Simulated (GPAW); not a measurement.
**CuBiSeO (P4/nmm): G0W0 on several meshes in GPAW**

How does the mesh move the gap of CuBiSeO (P4/nmm)?

Calculated with GPAW 26.7.0; LDA and many-body steps on it, plane waves.

Report form: the programs' logs are mostly left out.

### 1. The structure

It takes space group P4/nmm (No. 129, tetragonal). The conventional cell has a = 3.950 Å, b = 3.950 Å, c = 9.068 Å, α = 90.00°, β = 90.00°, γ = 90.00°. Nearest to Cu lie 4 Se at 2.52 Å and 4 Cu at 2.79 Å. Nearest to Bi lie 4 O at 2.35 Å and 4 Se at 3.27 Å. Nearest to Se lie 4 Cu at 2.52 Å and 4 Bi at 3.27 Å. O has 4 Bi at 2.35 Å nearest. Farther neighbours and most contacts between anions are not listed.

Structure file:

```cif
data_structure
_symmetry_space_group_name_H-M 'P 1'
_symmetry_Int_Tables_number 1
_cell_length_a 3.9497
_cell_length_b 3.9497
_cell_length_c 9.0675
_cell_angle_alpha 90.000
_cell_angle_beta 90.000
_cell_angle_gamma 90.000
_cell_volume 141.46
loop_
_atom_site_label
_atom_site_type_symbol
_atom_site_fract_x
_atom_site_fract_y
_atom_site_fract_z
_atom_site_occupancy
Cu1 Cu 0.00000 0.00000 0.50000 1
Cu2 Cu 0.50000 0.50000 0.50000 1
Bi3 Bi 0.00000 0.50000 0.86018 1
Bi4 Bi 0.50000 0.00000 0.13982 1
Se5 Se 0.50000 0.00000 0.67282 1
Se6 Se 0.00000 0.50000 0.32718 1
O7 O 0.50000 0.50000 0.00000 1
O8 O 0.00000 0.00000 0.00000 1
```

The cell and positions are those that the Materials Project relaxed with its own functionals (PBE, PBE+U or r2SCAN), kept fixed. Spin-orbit coupling is left out unless a step names it.

### 2. Empty states on the mesh, 4×4×2 mesh, 918 bands

This step: GPAW 26.7.0; DFT, LDA, plane waves, PAW.

The sums over transitions need many empty states on a uniform mesh; this step solves for them.

Input file run.py:

```python
import json
import numpy as np
from gpaw.mpi import world
from gpaw import GPAW

calc = GPAW('gs.gpw').fixed_density(kpts={'size': (4, 4, 2), 'gamma': True},
    parallel={'domain': 1, 'band': 1},
    txt='nscf.txt')
calc.diagonalize_full_hamiltonian(nbands=918)
calc.write('full.gpw', mode='all')
res = {}
kpts = calc.get_ibz_k_points()
res['kpts'] = kpts
res['eigenvalues'] = [calc.get_eigenvalues(kpt=k) for k in range(len(kpts))]
res['n_electrons'] = calc.get_number_of_electrons()

if world.rank == 0:
    with open('result.json', 'w') as f:
        json.dump(res, f, default=lambda x: x.tolist())
```

Command:

```sh
$ mpirun -n 4 gpaw python run.py
```

Run time: 3.4 min. Hardware: 4 MPI ranks of Intel Xeon Platinum 8488C (Sapphire Rapids), shared host; peak memory 8.6 GiB.

This step gave:

- gap: 0.1333 eV
- k of the valence top: 0.25, 0, 0.5
- k of the conduction bottom: 0, 0, 0.5
- least direct gap: 0.1734 eV
- k points computed: 12
- lowest point of the top converged band, above the valence top: 182.0943 eV

On this mesh the gap is 0.133 eV.

### 3. 4×4×2

G0W0 replaces the xc potential by the self-energy, built once from these orbitals. Only a window of levels is corrected, while the sums run over the empty bands that the input names.

This step: G0W0 on LDA, plane waves, PAW.

Input file run.py:

```python
import json
import numpy as np
from gpaw.mpi import world
from gpaw.response.g0w0 import G0W0

gw = G0W0('full.gpw',
    filename='gw',
    kpts=[0, 1, 3],
    bands=(36, 40),
    ecut=60,
    nbands=149,
    integrate_gamma='WS',
    ppa=True)
gw.calculate()
res = {mode: {k: v for k, v in r.items() if k != 'sigma_eskwn'}
       for mode, r in gw.all_results.items()}

if world.rank == 0:
    with open('result.json', 'w') as f:
        json.dump(res, f, default=lambda x: x.tolist())
```

Command:

```sh
$ mpirun -n 4 gpaw python run.py
```

The job ended after 2.1 min (4 MPI ranks; peak memory 3.1 GiB).

Numbers from this step:

| Item | Value |
| --- | --- |
| G0W0 gap on the points computed | 0.9533 eV |
| least direct G0W0 gap on the computed points | 0.9930 eV |
| Z at the valence top | 0.7538 |
| Z at the conduction bottom | 0.7920 |
| starting gap on the mesh | 0.1333 eV |
| k of the valence top | 0.25, 0, 0.5 |
| k of the conduction bottom | 0, 0, 0.5 |

The gap on the mesh goes from 0.13 eV to 0.95 eV, a correction of +0.82 eV.

### 4. Empty states on the mesh, 6×6×4 mesh, 159 bands

This step: DFT, LDA, plane waves, PAW.

Input file run.py:

```python
import json
import numpy as np
from gpaw.mpi import world
from gpaw import GPAW

calc = GPAW('gs.gpw').fixed_density(kpts={'size': (6, 6, 4), 'gamma': True},
    nbands=185,
    convergence={'bands': 159},
    txt='nscf.txt')
calc.write('full.gpw', mode='all')
res = {}
kpts = calc.get_ibz_k_points()
res['kpts'] = kpts
res['eigenvalues'] = [calc.get_eigenvalues(kpt=k) for k in range(len(kpts))]
res['n_electrons'] = calc.get_number_of_electrons()

if world.rank == 0:
    with open('result.json', 'w') as f:
        json.dump(res, f, default=lambda x: x.tolist())
```

Command:

```sh
$ mpirun -n 4 gpaw python run.py
```

Elapsed: 2.5 min, on 4 MPI ranks; peak memory 1.6 GiB.

This step gave:

```yaml
gap: 0.1470 eV
k_of_the_valence_top: 0.3333, 0, 0.5
k_of_the_conduction_bottom: 0, 0, 0.5
least_direct_gap: 0.1734 eV
k_points_computed: 30
lowest_point_of_the_top_converged_band_above_the_valence_top: 43.58 eV
```

On this mesh the gap is 0.147 eV.

### 5. 6×6×4

This step: G0W0 on LDA, plane waves, PAW.

Input file run.py:

```python
import json
import numpy as np
from gpaw.mpi import world
from gpaw.response.g0w0 import G0W0

gw = G0W0('full.gpw',
    filename='gw',
    kpts=[0, 2, 11],
    bands=(36, 40),
    ecut=60,
    nbands=149,
    integrate_gamma='WS',
    ppa=True)
gw.calculate()
res = {mode: {k: v for k, v in r.items() if k != 'sigma_eskwn'}
       for mode, r in gw.all_results.items()}

if world.rank == 0:
    with open('result.json', 'w') as f:
        json.dump(res, f, default=lambda x: x.tolist())
```

Command:

```sh
$ mpirun -n 4 gpaw python run.py
```

Elapsed: 15 min, on 4 MPI ranks; peak memory 5.1 GiB; 60 min of CPU time.

Numbers from this step:

* G0W0 gap on the points computed: 0.9832 eV
* least direct G0W0 gap on the computed points: 1.000 eV
* Z at the valence top: 0.7549
* Z at the conduction bottom: 0.7936
* starting gap on the mesh: 0.1470 eV
* k of the valence top: 0.3333, 0, 0.5
* k of the conduction bottom: 0, 0, 0.5

Against G0W0 in GPAW (4×4×2 mesh, 149 bands, screening to 60 eV, Godby-Needs plasmon pole), the gap moves by +0.030 eV.

### 6. Side by side

Times are wall times on 4 MPI ranks of Intel Xeon Platinum 8488C (Sapphire Rapids), shared host, good to a factor of about two.

```
  run   mesh  bands  screening cutoff (eV)  DFT gap (eV)  gap on the mesh (eV)  direct (eV)     time
4×4×2  4×4×2    149                     60         0.133                 0.953        0.993  2.1 min
6×6×4  6×6×4    149                     60         0.147                 0.983        1.000   15 min
```

### 7. Outcome

| Quantity | Value |
| --- | --- |
| 4×4×2 | 0.953 eV |
| 6×6×4 | 0.983 eV |
| known limits | not at the basis limit; model gap, bands may invert with spin-orbit coupling; d shell near the gap, gap tends to lie low; no spin-orbit coupling; coarse k mesh |

In words: 6×6×4: +0.030 eV against 4×4×2, +0.014 eV of it in the start. Bands and cutoff are finite, so the gap is not at the basis limit. The miss can reach some tenths of an eV and take either sign; the mesh is an error of its own. These stock PAW sets were not made for GW; the filled d or f shell of Se lies in the frozen core, which bears on start and correction. In the G0W0 runs levels were corrected at 3 k points alone, so a gap called «on the mesh» is the least over those, and an edge elsewhere would be missed. The 4×4×2 mesh is coarse for this cell, which bears on the long-range parts of exchange and screening. Where an edge is built on 6p states of lead, bismuth or thallium, scalar-relativistic gaps usually stand too wide, by a few tenths to over one eV. With atoms this heavy and so narrow a gap, spin-orbit coupling can invert the bands. These scalar-relativistic gaps are then model values, not to be set against experiment, and a spin-orbit change taken from DFT can't simply be added. A d shell, filled or nearly so, lies near the gap. One-shot GW converges very slowly in bands there, not always from below, and on a semilocal start the gap tends to come out low; starts rich in exact exchange can overshoot instead.

[Paths, hosts, dates, memory and timing lines, banners, echoed tables and standing remarks are left out of the program output.]

[Logs are printed without paths, hosts, clocks, repeated set-up lines and the standing remarks that a program may print on its own settings, such as how far it seeks lower states.]

[Runs of the session that timed out or met a known fault of the program may be left out.]

[Hosts, paths, dates, database ids (printed as entryN), source tags and the programs' standing remarks are cut or masked in the printed files.]
